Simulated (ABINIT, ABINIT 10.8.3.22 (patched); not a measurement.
**MgS (Niningerite): making up for missing bands**

Can a closure trick stand in for empty bands in GW on MgS (Niningerite)?

Main program and level: ABINIT 10.8.3.22 (patched build); PBE and many-body steps on it, plane waves.

## (1) Starting point

Symmetry: Fm-3m, No. 225, cubic system. The conventional cell has a = 5.203 Å, b = 5.203 Å, c = 5.203 Å, α = 90.00°, β = 90.00°, γ = 90.00°. Nearest to Mg lie 6 S at 2.60 Å. S has 6 Mg at 2.60 Å nearest. Farther neighbours and most contacts between anions are not listed.

The cell and positions come from the Crystallography Open Database and are kept as given unless a step says otherwise.

## (2) Empty states on the mesh, 4×4×4 mesh, 60 bands

This step: ABINIT 10.8.3.22 (patched build); DFT, PBE, plane waves, norm-conserving pseudopotentials.

The sums over transitions need many empty states on a uniform mesh; this step solves for them.

File run.abi:

```
acell 3*1.0 Angstrom
rprim 
  0.000000000000 2.601650000000 2.601650000000
  2.601650000000 0.000000000000 2.601650000000
  2.601650000000 2.601650000000 0.000000000000
ntypat 2
znucl 12 16
natom 2
typat 1 2
xred 
  0.000000000000 0.000000000000 0.000000000000
  0.500000000000 0.500000000000 0.500000000000
pp_dirpath "pseudos"
pseudos "Mg.upf, S.upf"
ecut 38
ngkpt 4 4 4
nshiftk 1
shiftk 0 0 0
kptopt 1
chksymbreak 0
iscf -2
irdden 1
istwfk *1
nband 60
nbdbuf 4
tolwfr 1e-09
nstep 60
prtvol 0
indata_prefix "in"
outdata_prefix "out"
tmpdata_prefix "tmp"
```

Started as:

```console
$ abinit run.abi > log
```

Numbers of over 12 decimals in the logs are rounded to 6 here.

The log of the run:

```text
.Version 10.8.3.22 of ABINIT. v10.8.2 released Aug 2026.

 Symmetries : space group Fm -3 m (#225); Bravais cF (face-center cubic)
[... echo of the input left out ...]
== DATASET  1 ==================================================================
-   mpi_nproc: 1, omp_nthreads: -1 (-1 if OMP is not activated)

--- !DatasetInfo
iteration_state: {dtset: 1, }
dimensions: {natom: 2, nkpt: 8, mband: 60, nsppol: 1, nspinor: 1, nspden: 1, mpw: 2698, }
cutoff_energies: {ecut:  38.0, pawecutdg:  -1.0, }
[...]
2.01358    2.01358    2.02281    2.02281    2.02281    2.07200    2.07957    2.07957
   2.07957    2.11608    2.11608    2.11608    2.19274    2.20400    2.20400    2.20400
   2.22312    2.22312    2.32882    2.32910
 prteigrs : prtvol=0 or 1, do not print more k-points.

== END DATASET(S) ==============================================================
================================================================================

 -outvars: echo values of variables after computation  --------
            nband          60
             nkpt           8
          spgroup         225
 [... the other variables as echoed above ...]

 Calculation completed.
```

Run time: 23 s. Hardware: 1 MPI rank of Arm Neoverse V1, shared host; peak memory 0.08 GiB.

This step gave:

| Quantity | Value |
| --- | --- |
| gap | 2.783 eV |
| k of the valence top | 0, 0, 0 |
| k of the conduction bottom | 0.5, 0.5, 0 |
| least direct gap | 3.711 eV |
| k points computed | 8 |
| lowest point of the top converged band, above the valence top | 55.6946 eV |

On this mesh the gap is 2.783 eV.

The density comes from a self-consistent run that is not shown.

## (3) Screening, 4×4×4 mesh, 56 bands, screening to 152.4 eV

The RPA dielectric matrix is built and inverted for each q.

This step: RPA screening on PBE, plane waves, norm-conserving pseudopotentials.

run.abi: that of step 2 with these lines changed.

```diff
@@ -20,10 +20,11 @@
 chksymbreak 0
-iscf -2
-irdden 1
 istwfk *1
-nband 60
-nbdbuf 4
-tolwfr 1e-09
-nstep 60
-prtvol 0
+occopt 1
+irdwfk 1
+optdriver 3
+nband 56
+ecuteps 5.6
+inclvkb 2
+awtr 1
+symchi 1
 indata_prefix "in"
```

Started as:

```console
$ abinit run.abi > log
```

The log of the run:

```text
.Version 10.8.3.22 of ABINIT. v10.8.2 released Aug 2026.

 Symmetries : space group Fm -3 m (#225); Bravais cF (face-center cubic)
[... echo of the input left out ...]
== DATASET  1 ==================================================================
-   mpi_nproc: 1, omp_nthreads: -1 (-1 if OMP is not activated)

--- !DatasetInfo
iteration_state: {dtset: 1, }
dimensions: {natom: 2, nkpt: 8, mband: 56, nsppol: 1, nspinor: 1, nspden: 1, mpw: 2698, }
cutoff_energies: {ecut:  38.0, pawecutdg:  -1.0, }
electrons: {nelect:   1.60000000E+01, charge:   0.00000000E+00, occopt:   1.00000000E+00, tsmear:   1.00000000E-02, }

 SCREENING: Calculation of the susceptibility and dielectric matrices

 Based on a program developped by R.W. Godby, V. Olevano, G. Onida, and L. Reining.
 Incorporated in ABINIT by V. Olevano, G.-M. Rignanese, and M. Torrent.
.Using double precision arithmetic ; gwpc =  8

[... cell and pseudopotentials left out ...]
--------------------------------------------------------------------------------

 ==== K-mesh for the wavefunctions ====
 Number of points in the irreducible wedge :     8
[... list of points left out ...]
 Together with 48 symmetry operations and time-reversal symmetry
 yields    64 points in the full Brillouin Zone.

 ==== Q-mesh for the screening function ====
 Number of points in the irreducible wedge :     8
[... list of points left out ...]
 Together with 48 symmetry operations and time-reversal symmetry
 yields    64 points in the full Brillouin Zone.

 setmesh: FFT mesh size selected  =    27x   27x   27
          total number of points  =        19683

 vcoul_init : cutoff-mode = AUXILIARY_FUNCTION
 q-points for optical limit:   1
     1)      0.000010    0.000020    0.000030

- screening: taking advantage of time-reversal symmetry
- Maximum band index for partially occupied states nbvw = 8
- Remaining bands to be divided among processors   nbcw = 48
- Number of bands treated by each node ~48

 Number of electrons calculated from density =   16.0000; Expected =   16.0000
 average of density, n =  0.067320
 r_s =    1.5249
 omega_plasma =   25.0282 [eV]

 calculating chi0 at frequencies [eV] :
  1    0.000000E+00    0.000000E+00
  2    0.000000E+00    2.502816E+01

--------------------------------------------------------------------------------
  q-point number  1        q = ( 0.000000, 0.000000, 0.000000) [r.l.u.]
--------------------------------------------------------------------------------
[... chi0 elements left out ...]
 For q-point:  0.000010 0.000020 0.000030
  dielectric constant =   6.0853
  dielectric constant without local fields =   7.0375

  Average fulfillment of the sum rule on Im[epsilon] for q-point    1 :     51.26  [%]
[... wings left out ...]
  q-point number  2        q = ( 0.250000, 0.000000, 0.000000) [r.l.u.]
--------------------------------------------------------------------------------
[... chi0 elements left out ...]
  Average fulfillment of the sum rule on Im[epsilon] for q-point    2 :     61.08  [%]

 [... 6 further q-points ...]
```

It took 25 s on 1 MPI rank; peak memory 0.22 GiB.

This step gave:

```
ε∞ with local fields, on this mesh, along the program's q direction : 6.085
the same without local fields                                       : 7.037
plasma frequency                                                    : 25.03 eV
plane waves in the screening matrix                                 : 169
```

Local fields lower ε∞ by 14 %. On a Γ-centred mesh this coarse the value itself is usually too large, while a short band sum pulls it down.

## (4) 56 bands

The self-energy is evaluated for the states that the input lists, and the levels follow from it, in one-shot runs by the linearised quasiparticle equation.

This step: G0W0 on PBE, plane waves, norm-conserving pseudopotentials.

run.abi: that of step 3 with these lines changed.

```diff
@@ -23,8 +23,17 @@
 irdwfk 1
-optdriver 3
+optdriver 4
 nband 56
+gwcalctyp 0
+ecutsigx 38
+symsigma 1
+nkptgw 2
+kptgw 
+  0.0000000000 0.0000000000 0.0000000000
+  0.5000000000 0.5000000000 0.0000000000
+bdgw 
+  6 12
+  7 10
 ecuteps 5.6
-inclvkb 2
-awtr 1
-symchi 1
+irdscr 1
+ppmodel 1
 indata_prefix "in"
```

Started as:

```console
$ abinit run.abi > log
```

The log of the run:

```text
.Version 10.8.3.22 of ABINIT. v10.8.2 released Aug 2026.

 Symmetries : space group Fm -3 m (#225); Bravais cF (face-center cubic)
[... echo of the input left out ...]
== DATASET  1 ==================================================================
-   mpi_nproc: 1, omp_nthreads: -1 (-1 if OMP is not activated)

--- !DatasetInfo
iteration_state: {dtset: 1, }
dimensions: {natom: 2, nkpt: 8, mband: 56, nsppol: 1, nspinor: 1, nspden: 1, mpw: 2698, }
cutoff_energies: {ecut:  38.0, pawecutdg:  -1.0, }
electrons: {nelect:   1.60000000E+01, charge:   0.00000000E+00, occopt:   1.00000000E+00, tsmear:   1.00000000E-02, }

 SIGMA: Calculation of the GW corrections

 Based on a program developped by R.W. Godby, V. Olevano, G. Onida, and L. Reining.
 Incorporated in ABINIT by V. Olevano, G.-M. Rignanese, and M. Torrent.
.Using double precision arithmetic ; gwpc =  8

[... cell and pseudopotentials left out ...]
--------------------------------------------------------------------------------

 ==== K-mesh for the wavefunctions ====
 Number of points in the irreducible wedge :     8
[... list of points left out ...]
 Together with 48 symmetry operations and time-reversal symmetry
 yields    64 points in the full Brillouin Zone.

 ==== Q-mesh for screening function ====
 Number of points in the irreducible wedge :     8
[... list of points left out ...]
 Together with 48 symmetry operations and time-reversal symmetry
 yields    64 points in the full Brillouin Zone.

 vcoul_init : cutoff-mode = AUXILIARY_FUNCTION
 q-points for optical limit:   1
     1)      0.000010    0.000020    0.000030
 setmesh: FFT mesh size selected  =    40x   40x   40
          total number of points  =        64000

 Number of electrons calculated from density =   16.0000; Expected =   16.0000
 average of density, n =  0.067320
 r_s =    1.5249
 omega_plasma =   25.0282 [eV]

 === KS Band Gaps ===
  >>>> For spin  1
   Minimum direct gap =   3.7112 [eV], located at k-point      :   0.0000  0.0000  0.0000
   Fundamental gap    =   2.7828 [eV], Top of valence bands at :   0.0000  0.0000  0.0000
                                       Bottom of conduction at :   0.5000  0.5000  0.0000
 SIGMA fundamental parameters:
 PLASMON POLE MODEL  1
 number of plane-waves for SigmaX                 2685
 number of plane-waves for SigmaC and W            169
 number of plane-waves for wavefunctions          2685
 number of bands                                    56
 number of independent spin polarizations            1
 number of spinorial components                      1
 number of k-points in IBZ                           8
 number of q-points in IBZ                           8
 number of symmetry operations                      48
 number of k-points in BZ                           64
 number of q-points in BZ                           64
 number of frequencies for dSigma/dE                 9
 frequency step for dSigma/dE [eV]                0.25
 number of omega for Sigma on real axis              0
 max omega for Sigma on real axis  [eV]           0.00
 zcut for avoiding poles [eV]                     0.10

 EPSILON^-1 parameters (SCR file):
 dimension of the eps^-1 matrix on file            169
 dimension of the eps^-1 matrix used               169
 number of plane-waves for wavefunctions          2685
 number of bands                                    56
 number of q-points in IBZ                           8
 number of frequencies                               2
 number of real frequencies                          1
 number of imag frequencies                          1

 matrix elements of self-energy operator (all in [eV])

 Perturbative Calculation

--- !SelfEnergy_ee
iteration_state: {dtset: 1, }
kpoint     : [   0.000,    0.000,    0.000, ]
spin       : 1
KS_gap     :    3.711
QP_gap     :    5.137
Delta_QP_KS:    1.426
data: !SigmaeeData |
     Band     E0 <VxcDFT>   SigX SigC(E0)      Z dSigC/dE  Sig(E)    E-E0       E
        6   4.279 -13.386 -16.440   2.000   0.785  -0.274 -14.214  -0.828   3.452
        7   4.279 -13.386 -16.440   2.000   0.785  -0.274 -14.214  -0.828   3.452
        8   4.279 -13.386 -16.440   2.000   0.785  -0.274 -14.214  -0.828   3.452
        9   7.991 -10.980  -6.301  -3.941   0.811  -0.233 -10.382   0.598   8.589
       10  12.231  -9.541  -4.457  -4.165   0.813  -0.230  -8.794   0.747  12.977
       11  12.231  -9.541  -4.457  -4.165   0.813  -0.230  -8.794   0.747  12.977
       12  12.231  -9.541  -4.457  -4.165   0.813  -0.230  -8.794   0.747  12.977

--- !SelfEnergy_ee
iteration_state: {dtset: 1, }
kpoint     : [   0.500,    0.500,    0.000, ]
spin       : 1
KS_gap     :    4.460
QP_gap     :    6.058
Delta_QP_KS:    1.598
data: !SigmaeeData |
     Band     E0 <VxcDFT>   SigX SigC(E0)      Z dSigC/dE  Sig(E)    E-E0       E
        7   2.602 -12.484 -16.090   2.368   0.781  -0.280 -13.452  -0.968   1.634
        8   2.602 -12.484 -16.090   2.368   0.781  -0.280 -13.452  -0.968   1.634
        9   7.062 -10.394  -6.090  -3.535   0.820  -0.220  -9.764   0.630   7.692
       10   8.689  -8.665  -4.411  -3.661   0.823  -0.214  -8.177   0.488   9.177

== END DATASET(S) ==============================================================
================================================================================

 -outvars: echo values of variables after computation  --------
           etotal      0.0000000000E+00
            nband          56
             nkpt           8
          spgroup         225
 [... the other variables as echoed above ...]

 Calculation completed.
```

The job ended after 12 s (1 MPI rank; peak memory 0.24 GiB).

Numbers from this step:

* G0W0 gap on the points computed: 4.24 eV
* starting gap on the mesh: 2.783 eV
* k of the valence top: 0, 0, 0
* k of the conduction bottom: 0.5, 0.5, 0
* Z at the valence top: 0.785
* Z at the conduction bottom: 0.82
* least direct G0W0 gap on the computed points: 5.137 eV

The gap on the mesh goes from 2.78 eV to 4.24 eV, a correction of +1.46 eV.

## (5) Screening, 4×4×4 mesh, 16 bands, screening to 152.4 eV

This step: RPA screening on PBE, plane waves, norm-conserving pseudopotentials.

run.abi: that of step 4 with these lines changed.

```diff
@@ -23,17 +23,8 @@
 irdwfk 1
-optdriver 4
-nband 56
-gwcalctyp 0
-ecutsigx 38
-symsigma 1
-nkptgw 2
-kptgw 
-  0.0000000000 0.0000000000 0.0000000000
-  0.5000000000 0.5000000000 0.0000000000
-bdgw 
-  6 12
-  7 10
+optdriver 3
+nband 16
 ecuteps 5.6
-irdscr 1
-ppmodel 1
+inclvkb 2
+awtr 1
+symchi 1
 indata_prefix "in"
```

Started as:

```console
$ abinit run.abi > log
```

The log of the run:

```text
.Version 10.8.3.22 of ABINIT. v10.8.2 released Aug 2026.

 Symmetries : space group Fm -3 m (#225); Bravais cF (face-center cubic)
[... echo of the input left out ...]
== DATASET  1 ==================================================================
-   mpi_nproc: 1, omp_nthreads: -1 (-1 if OMP is not activated)

--- !DatasetInfo
iteration_state: {dtset: 1, }
dimensions: {natom: 2, nkpt: 8, mband: 16, nsppol: 1, nspinor: 1, nspden: 1, mpw: 2698, }
cutoff_energies: {ecut:  38.0, pawecutdg:  -1.0, }
electrons: {nelect:   1.60000000E+01, charge:   0.00000000E+00, occopt:   1.00000000E+00, tsmear:   1.00000000E-02, }

 SCREENING: Calculation of the susceptibility and dielectric matrices

 Based on a program developped by R.W. Godby, V. Olevano, G. Onida, and L. Reining.
 Incorporated in ABINIT by V. Olevano, G.-M. Rignanese, and M. Torrent.
.Using double precision arithmetic ; gwpc =  8

[... cell and pseudopotentials left out ...]
--------------------------------------------------------------------------------

 ==== K-mesh for the wavefunctions ====
 Number of points in the irreducible wedge :     8
[... list of points left out ...]
 Together with 48 symmetry operations and time-reversal symmetry
 yields    64 points in the full Brillouin Zone.

 ==== Q-mesh for the screening function ====
 Number of points in the irreducible wedge :     8
[... list of points left out ...]
 Together with 48 symmetry operations and time-reversal symmetry
 yields    64 points in the full Brillouin Zone.

 setmesh: FFT mesh size selected  =    27x   27x   27
          total number of points  =        19683

 vcoul_init : cutoff-mode = AUXILIARY_FUNCTION
 q-points for optical limit:   1
     1)      0.000010    0.000020    0.000030

- screening: taking advantage of time-reversal symmetry
- Maximum band index for partially occupied states nbvw = 8
- Remaining bands to be divided among processors   nbcw = 8
- Number of bands treated by each node ~8

 Number of electrons calculated from density =   16.0000; Expected =   16.0000
 average of density, n =  0.067320
 r_s =    1.5249
 omega_plasma =   25.0282 [eV]

 calculating chi0 at frequencies [eV] :
  1    0.000000E+00    0.000000E+00
  2    0.000000E+00    2.502816E+01

--------------------------------------------------------------------------------
  q-point number  1        q = ( 0.000000, 0.000000, 0.000000) [r.l.u.]
--------------------------------------------------------------------------------
[... chi0 elements left out ...]
 For q-point:  0.000010 0.000020 0.000030
  dielectric constant =   5.9976
  dielectric constant without local fields =   6.9921

  Average fulfillment of the sum rule on Im[epsilon] for q-point    1 :     12.65  [%]
[... wings left out ...]
  q-point number  2        q = ( 0.250000, 0.000000, 0.000000) [r.l.u.]
--------------------------------------------------------------------------------
[... chi0 elements left out ...]
  Average fulfillment of the sum rule on Im[epsilon] for q-point    2 :     35.60  [%]

 [... 6 further q-points ...]
```

Run time: 5.6 s. Hardware: 1 MPI rank; peak memory 0.14 GiB.

Numbers from this step:

* ε∞ with local fields, on this mesh, along the program's q direction: 5.998
* the same without local fields: 6.992
* plasma frequency: 25.03 eV
* plane waves in the screening matrix: 169

(Continued in part 2 of 2.)

[Paths, hosts, dates, memory and timing lines, banners, echoed tables and standing remarks are left out of the program output.]

[Logs are printed without paths, hosts, clocks, repeated set-up lines and the standing remarks that a program may print on its own settings, such as how far it seeks lower states.]

[Runs of the session that timed out or met a known fault of the program may be left out.]

[Hosts, paths, dates, database ids (printed as entryN), source tags and the programs' standing remarks are cut or masked in the printed files.]

[G0W0 gaps are taken among the corrected bands and points alone; a level outside them can change the order at an edge.]

[Where the unnamed code stands beside ABINIT at settings called matched, ABINIT's density can come from a denser mesh and the files from another edition; pairs whose starting gaps differed by over 0.03 eV were left out, so agreement reads better than it is.]
